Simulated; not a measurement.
# YHO2 (P2_1/m): what size, symmetry and threads cost in G0W0, part 2 of 3

How does the cost of G0W0 grow with the cell? The test case is YHO2 (P2_1/m).

G0W0 on LDA, plane waves, PAW. Known limits of the many-body steps: not at the basis limit; no spin-orbit coupling; coarse k mesh.

So far. Step 7 (8 threads, 4×4×2 mesh): Against the run with 4×4×2 mesh, 92 empty bands, screening to 60 eV, the gap moves by +0.000 eV.

### Step 8. 16 atoms (1×2×1 cells), 4×2×2 mesh

Contents of input.yaml:

```yaml
crystal:
  lattice:
    - [4.3011490662, 0.0, 0.0]
    - [0.0, 7.26691558, 0.0]
    - [-1.9421684083, 0.0, 5.6361514865]
  atoms:
    - { symbol: "Y", position: [0.3320154673, 0.375, 0.6882440528] }
    - { symbol: "Y", position: [0.6679845327, 0.125, 0.3117559472] }
    - { symbol: H, position: [0.0202808932, 0.125, 0.9235680256] }
    - { symbol: H, position: [0.9797191068, 0.375, 0.0764319744] }
    - { symbol: O, position: [0.2346033773, 0.125, 0.4507526126] }
    - { symbol: O, position: [0.7653966227, 0.375, 0.5492473874] }
    - { symbol: O, position: [0.2533927695, 0.125, 0.9383966166] }
    - { symbol: O, position: [0.7466072305, 0.375, 0.0616033834] }
    - { symbol: "Y", position: [0.3320154673, 0.875, 0.6882440528] }
    - { symbol: "Y", position: [0.6679845327, 0.625, 0.3117559472] }
    - { symbol: H, position: [0.0202808932, 0.625, 0.9235680256] }
    - { symbol: H, position: [0.9797191068, 0.875, 0.0764319744] }
    - { symbol: O, position: [0.2346033773, 0.625, 0.4507526126] }
    - { symbol: O, position: [0.7653966227, 0.875, 0.5492473874] }
    - { symbol: O, position: [0.2533927695, 0.625, 0.9383966166] }
    - { symbol: O, position: [0.7466072305, 0.875, 0.0616033834] }
kpoints:
  mp_grid: { grid: [4, 2, 2] }
hamiltonian:
  xc: lda
scf:
  occupations: { method: fixed }
gw:
  n_empty_bands: 184
  ecut_chi: 60.0
  qp_bands: [v1, c1]
  qp_kpoints: band_edges
  screening: { model: contour_deformation }
```

Started as:

```
$ dft run input.yaml --threads 16 --pin off --max-ram 36864MiB --backend cpu --events-out ev --progress --plain --runs-dir out
```

Numbers of over 12 decimals in the logs are rounded to 6 here.

What it wrote:

```text
[...]
Crystal: 16 atoms, lattice volume = 176.164 Å³
Basis set: ecut = 420 eV, 3421 PW (Γ)
Bands: 64, of which v1, the nominal top of the filled ones, is band 48 counted from 1 (47 counted from 0)
Symmetry: 8 space group operations
[...]
k-points: 12 of 16
[...]
3    49     12.0825    -8.3294    -3.8886   -13.7214  0.8268    13.6076    13.5859  root
[...]
7    48      6.7699   -25.5830     4.7405   -20.4967  0.7670     6.4226     6.4241  root
     7    49     12.2130    -8.0959    -4.0587   -13.7252  0.8269    13.8080    13.7834  root
     8    48      6.7397   -25.9193     4.8463   -20.6267  0.7688     6.2910     6.2935  root
     8    49     12.2747    -8.7321    -4.0115   -14.3952  0.8240    13.9538    13.9263  root
[key lines of the parts left out:]
SCF converged after 7 iterations
Free energy (F): -19510.509296 eV
Fermi energy:    7.168420 eV
```

It took 17 s on 16 threads of Arm Neoverse V2, shared host; peak memory 2.1 GiB; 3.8 min of CPU time.

This step gave:

```yaml
bands_summed: 232
rpa_eps_infinity_on_this_mesh_eigenvalues: 3.581, 3.786, 3.851
plane_waves_in_the_screening_matrix: 181
g0w0_gap_on_the_mesh: 5.423 eV
k_of_the_valence_top: 0, 0, -0.5
k_of_the_conduction_bottom: 0, 0, 0
starting_gap_on_the_mesh: 3.979 eV
least_direct_g0w0_gap_on_the_computed_points: 5.487 eV
```

The gap on the mesh goes from 3.98 eV to 5.42 eV, a correction of +1.44 eV. Between the two edge states, bare exchange in place of the xc potential would open the gap by 10.01 eV, and correlation takes back 8.57 eV.

### Step 9. 32 atoms (2×2×1 cells), 2×2×2 mesh

Contents of input.yaml:

```yaml
crystal:
  lattice:
    - [8.6022981324, 0.0, 0.0]
    - [0.0, 7.26691558, 0.0]
    - [-1.9421684083, 0.0, 5.6361514865]
  atoms:
    - { symbol: "Y", position: [0.1660077336, 0.375, 0.6882440528] }
    - { symbol: "Y", position: [0.3339922664, 0.125, 0.3117559472] }
    - { symbol: H, position: [0.0101404466, 0.125, 0.9235680256] }
    - { symbol: H, position: [0.4898595534, 0.375, 0.0764319744] }
    - { symbol: O, position: [0.1173016886, 0.125, 0.4507526126] }
    - { symbol: O, position: [0.3826983114, 0.375, 0.5492473874] }
    - { symbol: O, position: [0.1266963847, 0.125, 0.9383966166] }
    - { symbol: O, position: [0.3733036153, 0.375, 0.0616033834] }
    - { symbol: "Y", position: [0.1660077336, 0.875, 0.6882440528] }
    - { symbol: "Y", position: [0.3339922664, 0.625, 0.3117559472] }
    - { symbol: H, position: [0.0101404466, 0.625, 0.9235680256] }
    - { symbol: H, position: [0.4898595534, 0.875, 0.0764319744] }
    - { symbol: O, position: [0.1173016886, 0.625, 0.4507526126] }
    - { symbol: O, position: [0.3826983114, 0.875, 0.5492473874] }
    - { symbol: O, position: [0.1266963847, 0.625, 0.9383966166] }
    - { symbol: O, position: [0.3733036153, 0.875, 0.0616033834] }
    - { symbol: "Y", position: [0.6660077336, 0.375, 0.6882440528] }
    - { symbol: "Y", position: [0.8339922664, 0.125, 0.3117559472] }
    - { symbol: H, position: [0.5101404466, 0.125, 0.9235680256] }
    - { symbol: H, position: [0.9898595534, 0.375, 0.0764319744] }
    - { symbol: O, position: [0.6173016886, 0.125, 0.4507526126] }
    - { symbol: O, position: [0.8826983114, 0.375, 0.5492473874] }
    - { symbol: O, position: [0.6266963847, 0.125, 0.9383966166] }
    - { symbol: O, position: [0.8733036153, 0.375, 0.0616033834] }
    - { symbol: "Y", position: [0.6660077336, 0.875, 0.6882440528] }
    - { symbol: "Y", position: [0.8339922664, 0.625, 0.3117559472] }
    - { symbol: H, position: [0.5101404466, 0.625, 0.9235680256] }
    - { symbol: H, position: [0.9898595534, 0.875, 0.0764319744] }
    - { symbol: O, position: [0.6173016886, 0.625, 0.4507526126] }
    - { symbol: O, position: [0.8826983114, 0.875, 0.5492473874] }
    - { symbol: O, position: [0.6266963847, 0.625, 0.9383966166] }
    - { symbol: O, position: [0.8733036153, 0.875, 0.0616033834] }
kpoints:
  mp_grid: { grid: [2, 2, 2] }
hamiltonian:
  xc: lda
scf:
  occupations: { method: fixed }
gw:
  n_empty_bands: 368
  ecut_chi: 60.0
  qp_bands: [v1, c1]
  qp_kpoints: band_edges
  screening: { model: contour_deformation }
```

What it wrote:

```text
[...]
Crystal: 32 atoms, lattice volume = 352.328 Å³
Basis set: ecut = 420 eV, 6879 PW (Γ)
Bands: 128, of which v1, the nominal top of the filled ones, is band 96 counted from 1 (95 counted from 0)
Symmetry: 16 space group operations
[...]
k-points: 8
[...]
3    97     12.0824    -8.3293    -3.8888   -13.7215  0.8268    13.6074    13.5858  root
[...]
6    96      6.7482   -25.5207     4.7213   -20.4560  0.7670     6.4033     6.4048  root
     6    97     11.8804    -8.5608    -3.9356   -14.0944  0.8257    13.5028    13.4784  root
     7    96      6.7699   -25.5830     4.7405   -20.4967  0.7670     6.4226     6.4240  root
     7    97     12.2129    -8.0959    -4.0589   -13.7253  0.8269    13.8079    13.7833  root
[key lines of the parts left out:]
SCF converged after 8 iterations
Free energy (F): -39021.018593 eV
Fermi energy:    7.168379 eV
```

Elapsed: 61 s, on 16 threads; peak memory 5 GiB.

This step gave:

```
bands summed                                 : 464
RPA ε∞ on this mesh (eigenvalues)            : 3.581, 3.786, 3.851
plane waves in the screening matrix          : 369
G0W0 gap on the mesh                         : 5.423 eV
k of the valence top                         : 0, 0, -0.5
k of the conduction bottom                   : 0, 0, 0
starting gap on the mesh                     : 3.979 eV
least direct G0W0 gap on the computed points : 5.487 eV
```

The gap on the mesh goes from 3.98 eV to 5.42 eV, a correction of +1.44 eV. Between the two edge states, bare exchange in place of the xc potential would open the gap by 10.01 eV, and correlation takes back 8.57 eV.

### Step 10. 64 atoms (2×2×2 cells), 2×2×1 mesh

Contents of input.yaml:

```yaml
crystal:
  lattice:
    - [8.6022981324, 0.0, 0.0]
    - [0.0, 7.26691558, 0.0]
    - [-3.8843368166, 0.0, 11.272302973]
  atoms:
    - { symbol: "Y", position: [0.1660077336, 0.375, 0.3441220264] }
    - { symbol: "Y", position: [0.3339922664, 0.125, 0.1558779736] }
    - { symbol: H, position: [0.0101404466, 0.125, 0.4617840128] }
    - { symbol: H, position: [0.4898595534, 0.375, 0.0382159872] }
    - { symbol: O, position: [0.1173016886, 0.125, 0.2253763063] }
    - { symbol: O, position: [0.3826983114, 0.375, 0.2746236937] }
    - { symbol: O, position: [0.1266963847, 0.125, 0.4691983083] }
    - { symbol: O, position: [0.3733036153, 0.375, 0.0308016917] }
    - { symbol: "Y", position: [0.1660077336, 0.375, 0.8441220264] }
    - { symbol: "Y", position: [0.3339922664, 0.125, 0.6558779736] }
    - { symbol: H, position: [0.0101404466, 0.125, 0.9617840128] }
    - { symbol: H, position: [0.4898595534, 0.375, 0.5382159872] }
    - { symbol: O, position: [0.1173016886, 0.125, 0.7253763063] }
    - { symbol: O, position: [0.3826983114, 0.375, 0.7746236937] }
    - { symbol: O, position: [0.1266963847, 0.125, 0.9691983083] }
    - { symbol: O, position: [0.3733036153, 0.375, 0.5308016917] }
    - { symbol: "Y", position: [0.1660077336, 0.875, 0.3441220264] }
    - { symbol: "Y", position: [0.3339922664, 0.625, 0.1558779736] }
    - { symbol: H, position: [0.0101404466, 0.625, 0.4617840128] }
    - { symbol: H, position: [0.4898595534, 0.875, 0.0382159872] }
    - { symbol: O, position: [0.1173016886, 0.625, 0.2253763063] }
    - { symbol: O, position: [0.3826983114, 0.875, 0.2746236937] }
    - { symbol: O, position: [0.1266963847, 0.625, 0.4691983083] }
    - { symbol: O, position: [0.3733036153, 0.875, 0.0308016917] }
    - { symbol: "Y", position: [0.1660077336, 0.875, 0.8441220264] }
    - { symbol: "Y", position: [0.3339922664, 0.625, 0.6558779736] }
    - { symbol: H, position: [0.0101404466, 0.625, 0.9617840128] }
    - { symbol: H, position: [0.4898595534, 0.875, 0.5382159872] }
    - { symbol: O, position: [0.1173016886, 0.625, 0.7253763063] }
    - { symbol: O, position: [0.3826983114, 0.875, 0.7746236937] }
    - { symbol: O, position: [0.1266963847, 0.625, 0.9691983083] }
    - { symbol: O, position: [0.3733036153, 0.875, 0.5308016917] }
    - { symbol: "Y", position: [0.6660077336, 0.375, 0.3441220264] }
    - { symbol: "Y", position: [0.8339922664, 0.125, 0.1558779736] }
    - { symbol: H, position: [0.5101404466, 0.125, 0.4617840128] }
    - { symbol: H, position: [0.9898595534, 0.375, 0.0382159872] }
    - { symbol: O, position: [0.6173016886, 0.125, 0.2253763063] }
    - { symbol: O, position: [0.8826983114, 0.375, 0.2746236937] }
    - { symbol: O, position: [0.6266963847, 0.125, 0.4691983083] }
    - { symbol: O, position: [0.8733036153, 0.375, 0.0308016917] }
    - { symbol: "Y", position: [0.6660077336, 0.375, 0.8441220264] }
    - { symbol: "Y", position: [0.8339922664, 0.125, 0.6558779736] }
    - { symbol: H, position: [0.5101404466, 0.125, 0.9617840128] }
    - { symbol: H, position: [0.9898595534, 0.375, 0.5382159872] }
    - { symbol: O, position: [0.6173016886, 0.125, 0.7253763063] }
    - { symbol: O, position: [0.8826983114, 0.375, 0.7746236937] }
    - { symbol: O, position: [0.6266963847, 0.125, 0.9691983083] }
    - { symbol: O, position: [0.8733036153, 0.375, 0.5308016917] }
    - { symbol: "Y", position: [0.6660077336, 0.875, 0.3441220264] }
    - { symbol: "Y", position: [0.8339922664, 0.625, 0.1558779736] }
    - { symbol: H, position: [0.5101404466, 0.625, 0.4617840128] }
    - { symbol: H, position: [0.9898595534, 0.875, 0.0382159872] }
    - { symbol: O, position: [0.6173016886, 0.625, 0.2253763063] }
    - { symbol: O, position: [0.8826983114, 0.875, 0.2746236937] }
    - { symbol: O, position: [0.6266963847, 0.625, 0.4691983083] }
    - { symbol: O, position: [0.8733036153, 0.875, 0.0308016917] }
    - { symbol: "Y", position: [0.6660077336, 0.875, 0.8441220264] }
    - { symbol: "Y", position: [0.8339922664, 0.625, 0.6558779736] }
    - { symbol: H, position: [0.5101404466, 0.625, 0.9617840128] }
    - { symbol: H, position: [0.9898595534, 0.875, 0.5382159872] }
    - { symbol: O, position: [0.6173016886, 0.625, 0.7253763063] }
    - { symbol: O, position: [0.8826983114, 0.875, 0.7746236937] }
    - { symbol: O, position: [0.6266963847, 0.625, 0.9691983083] }
    - { symbol: O, position: [0.8733036153, 0.875, 0.5308016917] }
kpoints:
  mp_grid: { grid: [2, 2, 1] }
hamiltonian:
  xc: lda
scf:
  occupations: { method: fixed }
gw:
  n_empty_bands: 736
  ecut_chi: 60.0
  qp_bands: [v1, c1]
  qp_kpoints: band_edges
  screening: { model: contour_deformation }
```

What it wrote:

```text
[...]
Crystal: 64 atoms, lattice volume = 704.656 Å³
Basis set: ecut = 420 eV, 13765 PW (Γ)
Bands: 256, of which v1, the nominal top of the filled ones, is band 192 counted from 1 (191 counted from 0)
Symmetry: 32 space group operations
[...]
k-points: 4
[...]
1   192      6.7462   -25.7530     4.7582   -20.5806  0.7696     6.3299     6.3320  root
     1   193     11.6802    -8.6023    -3.8119   -13.9673  0.8266    13.2555    13.2333  root
     2   192      6.8009   -25.6701     4.7732   -20.5207  0.7669     6.4229     6.4246  root
     2   193     11.8595    -7.9233    -3.9076   -13.2751  0.8312    13.3229    13.3036  root
     3   192      6.7699   -25.5830     4.7404   -20.4967  0.7670     6.4225     6.4239  root
     3   193     11.8804    -8.5608    -3.9355   -14.0944  0.8257    13.5030    13.4785  root
[key lines of the parts left out:]
SCF converged after 8 iterations
Free energy (F): -78042.037185 eV
Fermi energy:    7.168377 eV
```

The job ended after 2.6 min (16 threads; peak memory 12 GiB; 38 min of CPU time).

This step gave:

* bands summed: 928
* RPA ε∞ on this mesh (eigenvalues): 3.581, 3.786, 3.851
* plane waves in the screening matrix: 749
* G0W0 gap on the mesh: 5.423 eV
* k of the valence top: 0, 0, 0
* k of the conduction bottom: 0, 0, 0
* starting gap on the mesh: 3.979 eV
* least direct G0W0 gap on the computed points: 5.423 eV

The gap on the mesh goes from 3.98 eV to 5.42 eV, a correction of +1.44 eV. Between the two edge states, bare exchange in place of the xc potential would open the gap by 10.01 eV, and correlation takes back 8.57 eV.

(Continued in part 3 of 3.)

[Paths, hosts, dates, memory and timing lines, banners, echoed tables and standing remarks are left out of the program output.]

[Logs are printed without paths, hosts, clocks, repeated set-up lines and the standing remarks that a program may print on its own settings, such as how far it seeks lower states.]

[Runs of the session that timed out or met a known fault of the program may be left out.]

[Cells called generated may have been cut or substituted from an entry of the Crystallography Open Database or the Materials Project.]

[Hosts, paths, dates, database ids (printed as entryN), source tags and the programs' standing remarks are cut or masked in the printed files.]
